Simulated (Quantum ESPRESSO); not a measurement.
## How volume moves the moments of RbMnF3

Aim: follow moments and order energies of RbMnF3 with volume.

Program: Quantum ESPRESSO 7.5. Level of theory: PBE with U = 4 eV on Mn d (ortho-atomic projectors); plane waves with GBRV 1.5 PBE potentials, no spin-orbit coupling. Results are calculated unless marked as measured.

### 1. The starting structure

The structure is cubic, space group Pm-3m (No. 221). The conventional cell has a = 4.232 Å, b = 4.232 Å, c = 4.232 Å, α = 90.00°, β = 90.00°, γ = 90.00°. Nearest to Rb lie 12 F at 2.99 Å. Nearest to Mn lie 6 F at 2.12 Å. Nearest to F lie 2 Mn at 2.12 Å and 4 Rb at 2.99 Å. Farther neighbours and most contacts between anions are not listed.

The cell comes from Materials Project 2023-11-01, a database of computed structures, and need not be the stable phase.

### 2. Volume 0.92, ferro +

All lengths scale alike; the factor is that of the volume. Atoms keep their fractional places. Seeded atoms are those given a starting moment.

Input file pw.in:

```
&CONTROL
  calculation = 'scf'
  prefix = 'pwscf'
  outdir = './tmp'
  pseudo_dir = './pseudo'
  disk_io = 'nowf'
  tprnfor = .true.
  tstress = .true.
/
&SYSTEM
  ibrav = 0
  celldm(1) = 8
  nat = 5
  ntyp = 3
  ecutwfc = 40
  ecutrho = 280
  nbnd = 34
  occupations = 'smearing'
  smearing = 'fd'
  degauss = 0.00367493
  nspin = 2
  starting_magnetization(1) = 0
  starting_magnetization(2) = 0.3
  starting_magnetization(3) = 0
/
&ELECTRONS
  conv_thr = 1d-08
  electron_maxstep = 150
  mixing_beta = 0.3
/
ATOMIC_SPECIES
Rb     85.4678 rb_pbe_v1.uspp.F.UPF
Mn     54.9380 mn_pbe_v1.5.uspp.F.UPF
F      18.9984 f_pbe_v1.4.uspp.F.UPF
CELL_PARAMETERS alat
   0.9723715954306    0.0000000000000    0.0000000000000
   0.0000000000000    0.9723715954306    0.0000000000000
   0.0000000000000    0.0000000000000    0.9723715954306
ATOMIC_POSITIONS crystal
Rb      0.0000000000    0.0000000000    0.0000000000
Mn      0.5000000000    0.5000000000    0.5000000000
F       0.5000000000    0.0000000000    0.5000000000
F       0.5000000000    0.5000000000    0.0000000000
F       0.0000000000    0.5000000000    0.5000000000
K_POINTS automatic
6 6 6 0 0 0
HUBBARD {ortho-atomic}
U Mn-3d 4.0000
```

Command:

```bash
$ OMP_NUM_THREADS=1 mpirun -n 2 pw.x -nk 2 -in pw.in > pw.out
```

Output:

```text
Program PWSCF v.7.5 starts

     Message from routine setup:
     using ibrav=0 with symmetry is DISCOURAGED, use correct ibrav instead

     K-points division:     npool     =       2
     Subspace diagonalization in iterative solution of the eigenvalue problem:

     bravais-lattice index     =            0
     lattice parameter (alat)  =       8.0000  a.u.
     unit-cell volume          =     470.7244 (a.u.)^3
     number of atoms/cell      =            5
     number of atomic types    =            3
     number of electrons       =        45.00
     number of Kohn-Sham states=           34
     kinetic-energy cutoff     =      40.0000  Ry
     charge density cutoff     =     280.0000  Ry
     scf convergence threshold =      1.0E-08
     mixing beta               =       0.3000
     number of iterations used =            8  plain     mixing
     Exchange-correlation=  SLA  PW   PBX  PBC
                           (   1   4   3   4   0   0   0)
     Hubbard projectors: ortho-atomic
     Hubbard parameters of DFT+U (Dudarev formulation) in eV:
     U(Mn-3d) =  4.0000

     Internal variables: lda_plus_u =T, lda_plus_u_kind = 0

     Internal variables: orbital_resolved =F, hub_pot_fix =F, apply_U = F

     celldm(1)=   8.000000  celldm(2)=   0.000000  celldm(3)=   0.000000
     celldm(4)=   0.000000  celldm(5)=   0.000000  celldm(6)=   0.000000

     crystal axes: (cart. coord. in units of alat)
               a(1) = (   0.972372   0.000000   0.000000 )
               a(2) = (   0.000000   0.972372   0.000000 )
               a(3) = (   0.000000   0.000000   0.972372 )

     reciprocal axes: (cart. coord. in units 2 pi/alat)
               b(1) = (  1.028413  0.000000  0.000000 )
               b(2) = (  0.000000  1.028413  0.000000 )
               b(3) = (  0.000000  0.000000  1.028413 )

     PseudoPot. # 1 for Rb read from file:
     rb_pbe_v1.uspp.F.UPF
     Pseudo is Ultrasoft + core correction, Zval =  9.0

     PseudoPot. # 2 for Mn read from file:
     mn_pbe_v1.5.uspp.F.UPF
     Pseudo is Ultrasoft + core correction, Zval = 15.0

     PseudoPot. # 3 for F  read from file:
     f_pbe_v1.4.uspp.F.UPF
     Pseudo is Ultrasoft, Zval =  7.0

     atomic species   valence    mass     pseudopotential
     Rb                9.00    85.46780     Rb( 1.00)
     Mn               15.00    54.93800     Mn( 1.00)
     F                 7.00    18.99840     F ( 1.00)

     Starting magnetic structure
     atomic species   magnetization
     Rb              0.000
     Mn              0.300
     F               0.000

     48 Sym. Ops., with inversion, found

   Cartesian axes

     site n.     atom                  positions (alat units)
         1        Rb     tau(   1) = (   0.0000000   0.0000000   0.0000000  )
         2        Mn     tau(   2) = (   0.4861858   0.4861858   0.4861858  )
         3        F      tau(   3) = (   0.4861858   0.0000000   0.4861858  )
         4        F      tau(   4) = (   0.4861858   0.4861858   0.0000000  )
         5        F      tau(   5) = (   0.0000000   0.4861858   0.4861858  )

     number of k points=    20  Fermi-Dirac smearing, width (Ry)=  0.0037
                       cart. coord. in units 2pi/alat
        k(    1) = (   0.0000000   0.0000000   0.0000000), wk =   0.0046296
        k(    2) = (   0.0000000   0.0000000   0.1714022), wk =   0.0277778
        k(    3) = (   0.0000000   0.0000000   0.3428045), wk =   0.0277778
        k(    4) = (   0.0000000   0.0000000  -0.5142067), wk =   0.0138889
        k(    5) = (   0.0000000   0.1714022   0.1714022), wk =   0.0555556
        [... 15 further k-points ...]

     Dense  grid:    37385 G-vectors     FFT dimensions: (  45,  45,  45)

     Smooth grid:    16135 G-vectors     FFT dimensions: (  32,  32,  32)

     Check: negative core charge=   -0.000025
     Generating pointlists ...
     new r_m :   0.2836 (alat units)  2.2690 (a.u.) for type    1
     new r_m :   0.2006 (alat units)  1.6044 (a.u.) for type    2
     new r_m :   0.2006 (alat units)  1.6044 (a.u.) for type    3

     Initial potential from superposition of free atoms

     starting charge      43.9944, renormalised to      45.0000

     negative rho (up, down):  3.678E-02 3.681E-02

     STARTING HUBBARD OCCUPATIONS:

     =================== HUBBARD OCCUPATIONS ===================
     ------------------------ ATOM    2 ------------------------
     Tr[ns(  2)] (up, down, total) =   5.00000  0.00000  5.00000
     Atomic magnetic moment for atom   2 =   5.00000
     [... lines left out ...]
     Number of occupied Hubbard levels =    5.0000

     Atomic wfc used for Hubbard projectors are orthogonalized

     Starting wfcs are   35 randomized atomic wfcs

     Self-consistent Calculation

     iteration #  1     ecut=    40.00 Ry     beta= 0.30
     Davidson diagonalization with overlap
     ethr =  1.00E-02,  avg # of iterations =  4.0

     =================== HUBBARD OCCUPATIONS ===================
     ------------------------ ATOM    2 ------------------------
     Tr[ns(  2)] (up, down, total) =   4.95128  0.15478  5.10606
     Atomic magnetic moment for atom   2 =   4.79650
     [... lines left out ...]
     Number of occupied Hubbard levels =    5.1061

     Threshold (ethr) on eigenvalues was too large:
     Diagonalizing with lowered threshold

     Davidson diagonalization with overlap
     ethr =  7.97E-04,  avg # of iterations =  1.2

     negative rho (up, down):  3.634E-02 3.636E-02

     total energy              =    -410.56913651 Ry
     estimated scf accuracy    <       0.36325632 Ry

     total magnetization       =     5.00 Bohr mag/cell
     absolute magnetization    =     5.00 Bohr mag/cell

     iteration #  2     ecut=    40.00 Ry     beta= 0.30
     Davidson diagonalization with overlap
     ethr =  8.07E-04,  avg # of iterations =  2.4

     negative rho (up, down):  3.620E-02 3.621E-02

     total energy              =    -410.61586955 Ry
     estimated scf accuracy    <       0.04241974 Ry

     total magnetization       =     5.00 Bohr mag/cell
     absolute magnetization    =     5.00 Bohr mag/cell

     [... further iterations left out ...]

     iteration #  9     ecut=    40.00 Ry     beta= 0.30
     Davidson diagonalization with overlap
     ethr =  2.27E-09,  avg # of iterations =  2.4

     negative rho (up, down):  3.633E-02 3.632E-02

     total energy              =    -410.62395716 Ry
     estimated scf accuracy    <       0.00000014 Ry

     total magnetization       =     5.00 Bohr mag/cell
     absolute magnetization    =     5.01 Bohr mag/cell

     iteration # 10     ecut=    40.00 Ry     beta= 0.30
     Davidson diagonalization with overlap
     ethr =  3.14E-10,  avg # of iterations =  2.0

     negative rho (up, down):  3.633E-02 3.632E-02

     Magnetic moment per site  (integrated on atomic sphere of radius R)
     atom   1 (R=0.284)  charge=  7.2596  magn=  0.0007
     atom   2 (R=0.201)  charge= 12.2786  magn=  4.1841
     atom   3 (R=0.201)  charge=  6.6527  magn=  0.0611
     atom   4 (R=0.201)  charge=  6.6527  magn=  0.0611
     atom   5 (R=0.201)  charge=  6.6527  magn=  0.0611

     End of self-consistent calculation

     =================== HUBBARD OCCUPATIONS ===================
     ------------------------ ATOM    2 ------------------------
     Tr[ns(  2)] (up, down, total) =   4.98112  0.22754  5.20866
     Atomic magnetic moment for atom   2 =   4.75358
     [... lines left out ...]
     Number of occupied Hubbard levels =    5.2087

     [... lines left out ...]
     the Fermi energy is     9.8176 ev

!    total energy              =    -410.62395723 Ry
     estimated scf accuracy    <          5.1E-09 Ry
     smearing contrib. (-TS)   =      -0.00000000 Ry
     internal energy E=F+TS    =    -410.62395723 Ry

     The total energy is F=E-TS. E is the sum of the following terms:
     one-electron contribution =    -229.34560941 Ry
     hartree contribution      =     138.25039614 Ry
     xc contribution           =     -68.41024335 Ry
     ewald contribution        =    -251.15273582 Ry
     Hubbard energy            =       0.03423521 Ry

     total magnetization       =     5.00 Bohr mag/cell
     absolute magnetization    =     5.01 Bohr mag/cell

     convergence has been achieved in  10 iterations

     negative rho (up, down):  3.633E-02 3.632E-02

     Forces acting on atoms (cartesian axes, Ry/au):

     atom    1 type  1   force =     0.00000000    0.00000000    0.00000000
     atom    2 type  2   force =     0.00000000    0.00000000    0.00000000
     atom    3 type  3   force =     0.00000000    0.00000000    0.00000000
     atom    4 type  3   force =     0.00000000    0.00000000    0.00000000
     atom    5 type  3   force =     0.00000000    0.00000000    0.00000000

     Total force =     0.000000     Total SCF correction =     0.000000

     Computing stress (Cartesian axis) and pressure

     negative rho (up, down):  3.633E-02 3.632E-02
          total   stress  (Ry/bohr**3)                   (kbar)     P=      120.02
   0.00081588   0.00000000   0.00000000          120.02        0.00        0.00
   0.00000000   0.00081588   0.00000000            0.00      120.02        0.00
   0.00000000   0.00000000   0.00081588            0.00        0.00      120.02

=------------------------------------------------------------------------------=
   JOB DONE.
=------------------------------------------------------------------------------=
```

The job ended after 15 s (2 MPI ranks of AMD EPYC 9R45, shared host; peak memory 0.29 GiB).

Spin moment in the atom's sphere by atom:

```tsv
atom	spin moment in the atom's sphere (μB)
Rb1	0.00
Mn2	4.18
F3	0.06
F4	0.06
F5	0.06
```

This step gave:

* smearing term TS: 6.57e-12 eV
* pressure: 12.00 GPa
* magnetization: 5 μB
* absolute magnetization: 5.007 μB
* final state: ferromagnetic

### 3. Volume 0.92, antiferro q=(0,0,1/2) +-

The wavevector q is in fractions of the reciprocal vectors of the crystal's primitive cell, as the cells of these inputs are built from it; moments change sign between cells as cos(2π q·R).

Input file pw.in:

```
&CONTROL
  calculation = 'scf'
  prefix = 'pwscf'
  outdir = './tmp'
  pseudo_dir = './pseudo'
  disk_io = 'nowf'
  tprnfor = .true.
  tstress = .true.
/
&SYSTEM
  ibrav = 0
  celldm(1) = 8
  nat = 10
  ntyp = 4
  ecutwfc = 40
  ecutrho = 280
  nbnd = 59
  occupations = 'smearing'
  smearing = 'fd'
  degauss = 0.00367493
  nspin = 2
  starting_magnetization(1) = 0
  starting_magnetization(2) = 0.3
  starting_magnetization(3) = -0.3
  starting_magnetization(4) = 0
/
&ELECTRONS
  conv_thr = 2d-08
  electron_maxstep = 150
  mixing_beta = 0.3
/
ATOMIC_SPECIES
Rb     85.4678 rb_pbe_v1.uspp.F.UPF
Mn1    54.9380 mn_pbe_v1.5.uspp.F.UPF
Mn2    54.9380 mn_pbe_v1.5.uspp.F.UPF
F      18.9984 f_pbe_v1.4.uspp.F.UPF
CELL_PARAMETERS alat
   0.9723715954306    0.0000000000000    0.0000000000000
   0.0000000000000    0.9723715954306    0.0000000000000
   0.0000000000000    0.0000000000000    1.9447431908588
ATOMIC_POSITIONS crystal
Rb      0.0000000000    0.0000000000    0.0000000000
Rb      0.0000000000    0.0000000000    0.5000000000
Mn1     0.5000000000    0.5000000000    0.2500000000
Mn2     0.5000000000    0.5000000000    0.7500000000
F       0.5000000000    0.0000000000    0.2500000000
F       0.5000000000    0.0000000000    0.7500000000
F       0.5000000000    0.5000000000    0.0000000000
F       0.5000000000    0.5000000000    0.5000000000
F       0.0000000000    0.5000000000    0.2500000000
F       0.0000000000    0.5000000000    0.7500000000
K_POINTS automatic
6 6 3 0 0 0
HUBBARD {ortho-atomic}
U Mn1-3d 4.0000
U Mn2-3d 4.0000
```

Output:

```text
     [... lines left out ...]
Program PWSCF v.7.5 starts
     [... lines left out ...]
     number of atoms/cell      =           10
     [... lines left out ...]
     number of electrons       =        90.00
     number of Kohn-Sham states=           59
     kinetic-energy cutoff     =      40.0000  Ry
     charge density cutoff     =     280.0000  Ry
     scf convergence threshold =      2.0E-08
     [... lines left out ...]
     16 Sym. Ops., with inversion, found ( 8 have fractional translation)
     [... lines left out ...]
     number of k points=    20  Fermi-Dirac smearing, width (Ry)=  0.0037
     [... lines left out ...]
     iteration # 11     ecut=    40.00 Ry     beta= 0.30
     [... lines left out ...]
     Magnetic moment per site  (integrated on atomic sphere of radius R)
     atom   1 (R=0.284)  charge=  7.2596  magn=  0.0000
     atom   2 (R=0.284)  charge=  7.2596  magn=  0.0000
     atom   3 (R=0.201)  charge= 12.2798  magn=  4.1752
     atom   4 (R=0.201)  charge= 12.2798  magn= -4.1752
     atom   5 (R=0.201)  charge=  6.6525  magn=  0.0595
     atom   6 (R=0.201)  charge=  6.6525  magn= -0.0595
     atom   7 (R=0.201)  charge=  6.6520  magn=  0.0000
     atom   8 (R=0.201)  charge=  6.6520  magn=  0.0000
     atom   9 (R=0.201)  charge=  6.6525  magn=  0.0595
     atom  10 (R=0.201)  charge=  6.6525  magn= -0.0595
     [... lines left out ...]
     Tr[ns(  3)] (up, down, total) =   4.97975  0.23360  5.21336
     [... lines left out ...]
     Tr[ns(  4)] (up, down, total) =   0.23360  4.97975  5.21336
     [... lines left out ...]
     the Fermi energy is    10.0622 ev
!    total energy              =    -821.25009987 Ry
     estimated scf accuracy    <          3.6E-09 Ry
     smearing contrib. (-TS)   =      -0.00000000 Ry
     [... lines left out ...]
     total magnetization       =    -0.00 Bohr mag/cell
     absolute magnetization    =     9.88 Bohr mag/cell
     convergence has been achieved in  11 iterations
     [... lines left out ...]
     Total force =     0.000000     Total SCF correction =     0.000001
     [... lines left out ...]
          total   stress  (Ry/bohr**3)                   (kbar)     P=      118.75
     [... lines left out ...]
```

Elapsed: 67 s, on 2 MPI ranks; peak memory 0.67 GiB.

Spin moment in the atom's sphere by atom:

```tsv
atom	spin moment in the atom's sphere (μB)
Rb1	0.00
Rb2	0.00
Mn3	4.18
Mn4	-4.18
F5	0.06
F6	-0.06
F7	0.00
F8	0.00
F9	0.06
F10	-0.06
```

Read from the output:

| Item | Value |
| --- | --- |
| smearing term TS | 9.76e-12 eV |
| pressure | 11.87 GPa |
| magnetization | 0 μB |
| absolute magnetization | 9.879 μB |
| final state | antiferromagnetic |

(Continued in part 2 of 2.)

[Logs and program files are shortened in this print: banners, set-up blocks, solver, clock and traceback lines can be left out without a mark of their own.]

[Logs are printed without paths, hosts, clocks, repeated set-up lines and the standing remarks that a program may print on its own settings, such as how far it seeks lower states.]

[Hosts, paths, dates, database ids (printed as entryN), source tags and the programs' standing remarks are cut or masked in the printed files.]

[Where a cell is said to come from a database of computed structures, the database is the Materials Project.]
